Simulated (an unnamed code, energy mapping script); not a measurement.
# EuS: exchange couplings from total energies, part 3 of 3

How strongly do the moments of EuS couple under LDA+U (6 eV)? The plan is to run several orders and fit a Heisenberg model.

LDA with U = 6 eV on Eu f, ortho-atomic projectors; plane waves, U on orthogonalised atomic orbitals unless named otherwise, collinear spin, no spin–orbit coupling.

So far. Step 10 (Run 8 (uncompensated ++−; cell D, 6 atoms)): The run ends ferrimagnetic, 5.46 meV a magnetic atom above the parallel order of its cell. Step 11 (Run 9 (parallel; cell E, 6 atoms)): The run ends ferromagnetic. For each magnetic atom its energy differs from the parallel run of the first cell by -0.12 meV, an error that one common reference would have brought in.

The database entry behind the starting cell differs from later determinations by our own check (0.1 to 0.3 % short, probably kX units), so it need not match the best structure at ambient conditions.

### Step 12. Uncompensated ++− start in cell E (6 atoms)

This order reverses 5.33 of the 12 neighbours at 4.21 Å, 1.33 of the 6 neighbours at 5.96 Å and 16 of the 24 neighbours at 7.30 Å, counted for an average magnetic atom.

Input file input.yaml:

```yaml
crystal:
  lattice:
    - [0.0, 2.9785, 2.9785]
    - [0.0, 2.9785, -2.9785]
    - [-8.9355, -2.9785, 0.0]
  atoms:
    - { symbol: Eu, position: [0.0, 0.0, 0.0], spin: 7.0 }
    - { symbol: Eu, position: [0.333333333, 0.333333333, 0.666666667], spin: 7.0 }
    - { symbol: Eu, position: [0.666666667, 0.666666667, 0.333333333], spin: -7.0 }
    - { symbol: S, position: [0.833333333, 0.833333333, 0.666666667] }
    - { symbol: S, position: [0.166666667, 0.166666667, 0.333333333] }
    - { symbol: S, position: [0.5, 0.5, 0.0] }
magnetization:
  spin_polarized: true
kpoints:
  mp_grid: { grid: [6, 6, 6] }
hamiltonian:
  xc: lda
  hubbard:
    sites:
      - { species: Eu, l: f, u_eff: 6.0 }
      - { site: 0, l: f, u_eff: 6.0, starting_ns: [{ spin: up, occupation_matrix: eu1_major }, { spin: down, occupation_matrix: eu1_minor }] }
      - { site: 1, l: f, u_eff: 6.0, starting_ns: [{ spin: up, occupation_matrix: eu1_major }, { spin: down, occupation_matrix: eu1_minor }] }
      - { site: 2, l: f, u_eff: 6.0, starting_ns: [{ spin: up, occupation_matrix: eu1_minor }, { spin: down, occupation_matrix: eu1_major }] }
    projectors: ortho-atomic
    occupation_matrices:
      eu1_major:
        matrix:
          - [0.991, 0.0, 0.0, 0.0, 0.0, 0.0, 0.0]
          - [0.0, 0.993, 0.0, 0.0, 0.0, 0.001, 0.0]
          - [0.0, 0.0, 0.993, 0.0, 0.0, 0.0, -0.001]
          - [0.0, 0.0, 0.0, 0.994, 0.0, 0.0, 0.0]
          - [0.0, 0.0, 0.0, 0.0, 0.994, 0.0, 0.0]
          - [0.0, 0.001, 0.0, 0.0, 0.0, 0.992, 0.0]
          - [0.0, 0.0, -0.001, 0.0, 0.0, 0.0, 0.992]
      eu1_minor:
        matrix:
          - [0.003, 0.0, 0.0, 0.0, 0.0, 0.0, 0.0]
          - [0.0, 0.002, 0.0, 0.0, 0.0, -0.001, 0.0]
          - [0.0, 0.0, 0.002, 0.0, 0.0, 0.0, 0.001]
          - [0.0, 0.0, 0.0, 0.001, 0.0, 0.0, 0.0]
          - [0.0, 0.0, 0.0, 0.0, 0.001, 0.0, 0.0]
          - [0.0, -0.001, 0.0, 0.0, 0.0, 0.002, 0.0]
          - [0.0, 0.0, 0.001, 0.0, 0.0, 0.0, 0.002]
scf:
  occupations: { method: fermi_dirac, width: 0.05 }
output:
  eigenvalues: true
```

On the command line:

```sh
$ dft run input.yaml --threads 4 --pin off --max-ram 8192MiB --backend cpu --events-out ev --progress --plain --runs-dir out
```

Numbers of over 12 decimals in the logs are rounded to 6 here.

Log:

```text
[...]
Crystal: 6 atoms, lattice volume = 158.542 Å³
Basis set: ecut = 420 eV, 3097 PW (Γ)
Bands: 54, of which v1, the nominal top of the filled ones, is band 35 counted from 1 (34 counted from 0)
Symmetry: 8 space group operations
k-points: 46 of 216
[...]
Starting moments: Σ|m| = 21 μB on 3 of 6 sites
[...]
k-point 0 ↑: bands = [... 31 lower, 7.8971, 7.8971, 8.3680, 8.3680, 8.5611, 8.6309, 8.6309, 9.6303, ... 15 higher]
  k-point 1 ↑: bands = [... 31 lower, 7.8907, 7.8907, 8.3721, 8.3721, 8.4028, 8.6033, 8.6033, 9.5299, ... 15 higher]
  k-point 2 ↑: bands = [... 31 lower, 7.8743, 7.8743, 8.1686, 8.3828, 8.3828, 8.5482, 8.5482, 9.4184, ... 15 higher]
  k-point 45 ↓: bands = [... 31 lower, 9.5512, 10.7421, 11.1351, 13.3947, 13.4990, 13.6419, 13.7807, 13.8336, ... 15 higher]
Occupation matrices written to <dir>
[key lines of the parts left out:]
SCF converged after 12 iterations
Magnetization: 7.0000 μB (38.0000 up, 31.0000 down)
Free energy (F): -28317.751727 eV
Fermi energy:    9.019016 eV
```

Wall time 17 s (4 threads of Arm Neoverse V2, shared host); peak memory 1 GiB.

The run ends ferrimagnetic, 4.51 meV a magnetic atom above the parallel order of its cell.

### Step 13. From energies to couplings

Each energy difference is a sum of couplings weighted by the pairs that the order reverses. A few near shells are fitted to the differences by least squares. Energies are those extrapolated to zero occupation width, not the free energies F.

The orders that converged (zero: parallel moments in the same cell):

| order | atoms | energy (meV a magnetic atom) | moments (μB) | moments kept as typed | opposed neighbours at 4.21, 5.96, 7.30 Å |
| --- | --- | --- | --- | --- | --- |
| parallel in cell A | 4 | 0.00 | 6.87 | yes | 0, 0, 0 |
| compensated +− in cell A | 4 | 7.02 | 6.86 | yes | 8, 0, 16 |
| parallel in cell B | 4 | 0.00 | 6.87 | yes | 0, 0, 0 |
| compensated +− in cell B | 4 | 4.15 | 6.87 | yes | 6, 6, 12 |
| parallel in cell C | 6 | 0.00 | 6.87 | yes | 0, 0, 0 |
| uncompensated ++− in cell C | 6 | 2.81 | 6.87 | yes | 4, 4, 12 |
| parallel in cell D | 6 | 0.00 | 6.87 | yes | 0, 0, 0 |
| uncompensated ++− in cell D | 6 | 5.46 | 6.86 | yes | 6.67, 2.67, 8 |
| parallel in cell E | 6 | 0.00 | 6.87 | yes | 0, 0, 0 |
| uncompensated ++− in cell E | 6 | 4.51 | 6.86 | yes | 5.33, 1.33, 16 |

Couplings from the energies, with E = −Σ J e·e over ordered pairs:

| pair | distance (Å) | neighbours | J (meV) |
| --- | --- | --- | --- |
| Eu–Eu | 4.21 | 12 | 0.443 |
| Eu–Eu | 5.96 | 6 | -0.0923 |
| Eu–Eu | 7.30 | 24 | -5.5e-4 |

Adding the shell at 8.42 Å gives 0.44, -0.093, -9.5e-4 and 0.0074 meV and a mean-field temperature of 37.1 K.

In mean field these couplings order at 36.8 K, at q = 0 (the pattern repeats with the chemical cell).

### Step 14. Finite temperature

Mean field ignores fluctuations and overstates the ordering temperature, so the model is also sampled. The heat capacity peaks where order sets in.

Classical unit spins with these couplings on 8×8×8 copies of a cell that holds the lowest order (512 spins), heat-bath sweeps, cooled from random directions, 1009 sweeps to settle and 3027 measured at each temperature, averaged over 4 runs.

| T (K) | order along the lowest pattern | net moment | heat capacity (k_B a spin) |
| --- | --- | --- | --- |
| 4.41 | 0.95 | 0.95 | 1.05 |
| 7.54 | 0.91 | 0.91 | 1.08 |
| 12.2 | 0.84 | 0.84 | 1.20 |
| 15.4 | 0.79 | 0.79 | 1.25 |
| 18.5 | 0.73 | 0.73 | 1.39 |
| 23.2 | 0.61 | 0.61 | 1.79 |
| 26.3 | 0.48 | 0.48 | 2.12 |
| 29.5 | 0.26 | 0.26 | 1.57 |
| 32.6 | 0.16 | 0.16 | 0.69 |
| 37.3 | 0.10 | 0.10 | 0.37 |
| 40.4 | 0.09 | 0.09 | 0.27 |

The smoothed heat capacity peaks at 26.6 K.

### Step 15. Beside the first set of runs

The first set of orders, under PBE+U (6 eV), took 12 min of CPU time summed over its finished orders (seed run apart), these 12 min.

| quantity | this set | first set |
| --- | --- | --- |
| J at 4.21 Å, meV | 0.443 | 0.426 |
| J at 5.96 Å, meV | -0.0923 | -0.0800 |
| J at 7.30 Å, meV | -5.5e-4 | 2.3e-4 |
| ordering temperature, mean field, K | 36.8 | 35.9 |
| heat-capacity peak, Monte Carlo, K | 26.6 | 26.2 |

The coupling that led in the first set goes from 0.426 to 0.443 meV.

### Step 16. What came out

```
lowest order tried                    : parallel
largest fitted value, Eu–Eu at 4.21 Å : 0.443 meV
ordering temperature, mean field      : 36.8 K
heat-capacity peak, Monte Carlo       : 26.6 K
```

Of the orders tried, EuS prefers parallel moments under LDA+U (6 eV), and the heat capacity of the fitted model peaks near 27 K (Monte Carlo, classical spins). The coupling at 4.21 Å is 1.0 times that of the first set, at 0.98 times the CPU time. The largest fitted coupling is the Eu–Eu pair at 4.21 Å, ferromagnetic at 0.44 meV, across a ligand at about 90°. The orders also reverse pairs at 8.42 Å, which are not fitted, so the fitted values hold their part too. With 5 differences for 3 couplings the fit misses by 0.057 meV at most, a small part of the spread. Moments change by under 0.1 % against the parallel run of the same cell, so their size stays put. Monte Carlo puts the peak at 0.72 of the mean-field temperature, since mean field leaves out fluctuations. In tests on simple cubic and body-centred models such peaks lay 5 to 6 % under the bulk value. The parallel order holds 7 μB a magnetic atom, spin 3.5; the common factor (S+1)/S would raise the classical 26.6 K to 34.2 K, a correction that often overshoots. The classical value and the one scaled by (S+1)/S differ by a factor of 1.3, so closeness of either to the measured temperature is partly a matter of convention.

Computed beside measured:

| quantity | measured | LDA+U (6 eV), Monte Carlo | LDA+U (6 eV), Monte Carlo × (S+1)/S |
| --- | --- | --- | --- |
| ordering temperature (spin model) (K) | 16.2 | 26.6 (+64.2 %) | 34.2 (+111.1 %) |

Measured values from pmc:8786971 (2022).

**Verdict.** The ordering temperature is off by +64.2 % at LDA+U (6 eV), Monte Carlo: a clear miss. No cell relaxation is part of this session.

[Logs and program files are shortened in this print: banners, set-up blocks, solver, clock and traceback lines can be left out without a mark of their own.]

[Logs are printed without paths, hosts, clocks, repeated set-up lines and the standing remarks that a program may print on its own settings, such as how far it seeks lower states.]

[Hosts, paths, dates, database ids (printed as entryN), source tags and the programs' standing remarks are cut or masked in the printed files.]

[Where a cell is said to come from a database of computed structures, the database is the Materials Project.]
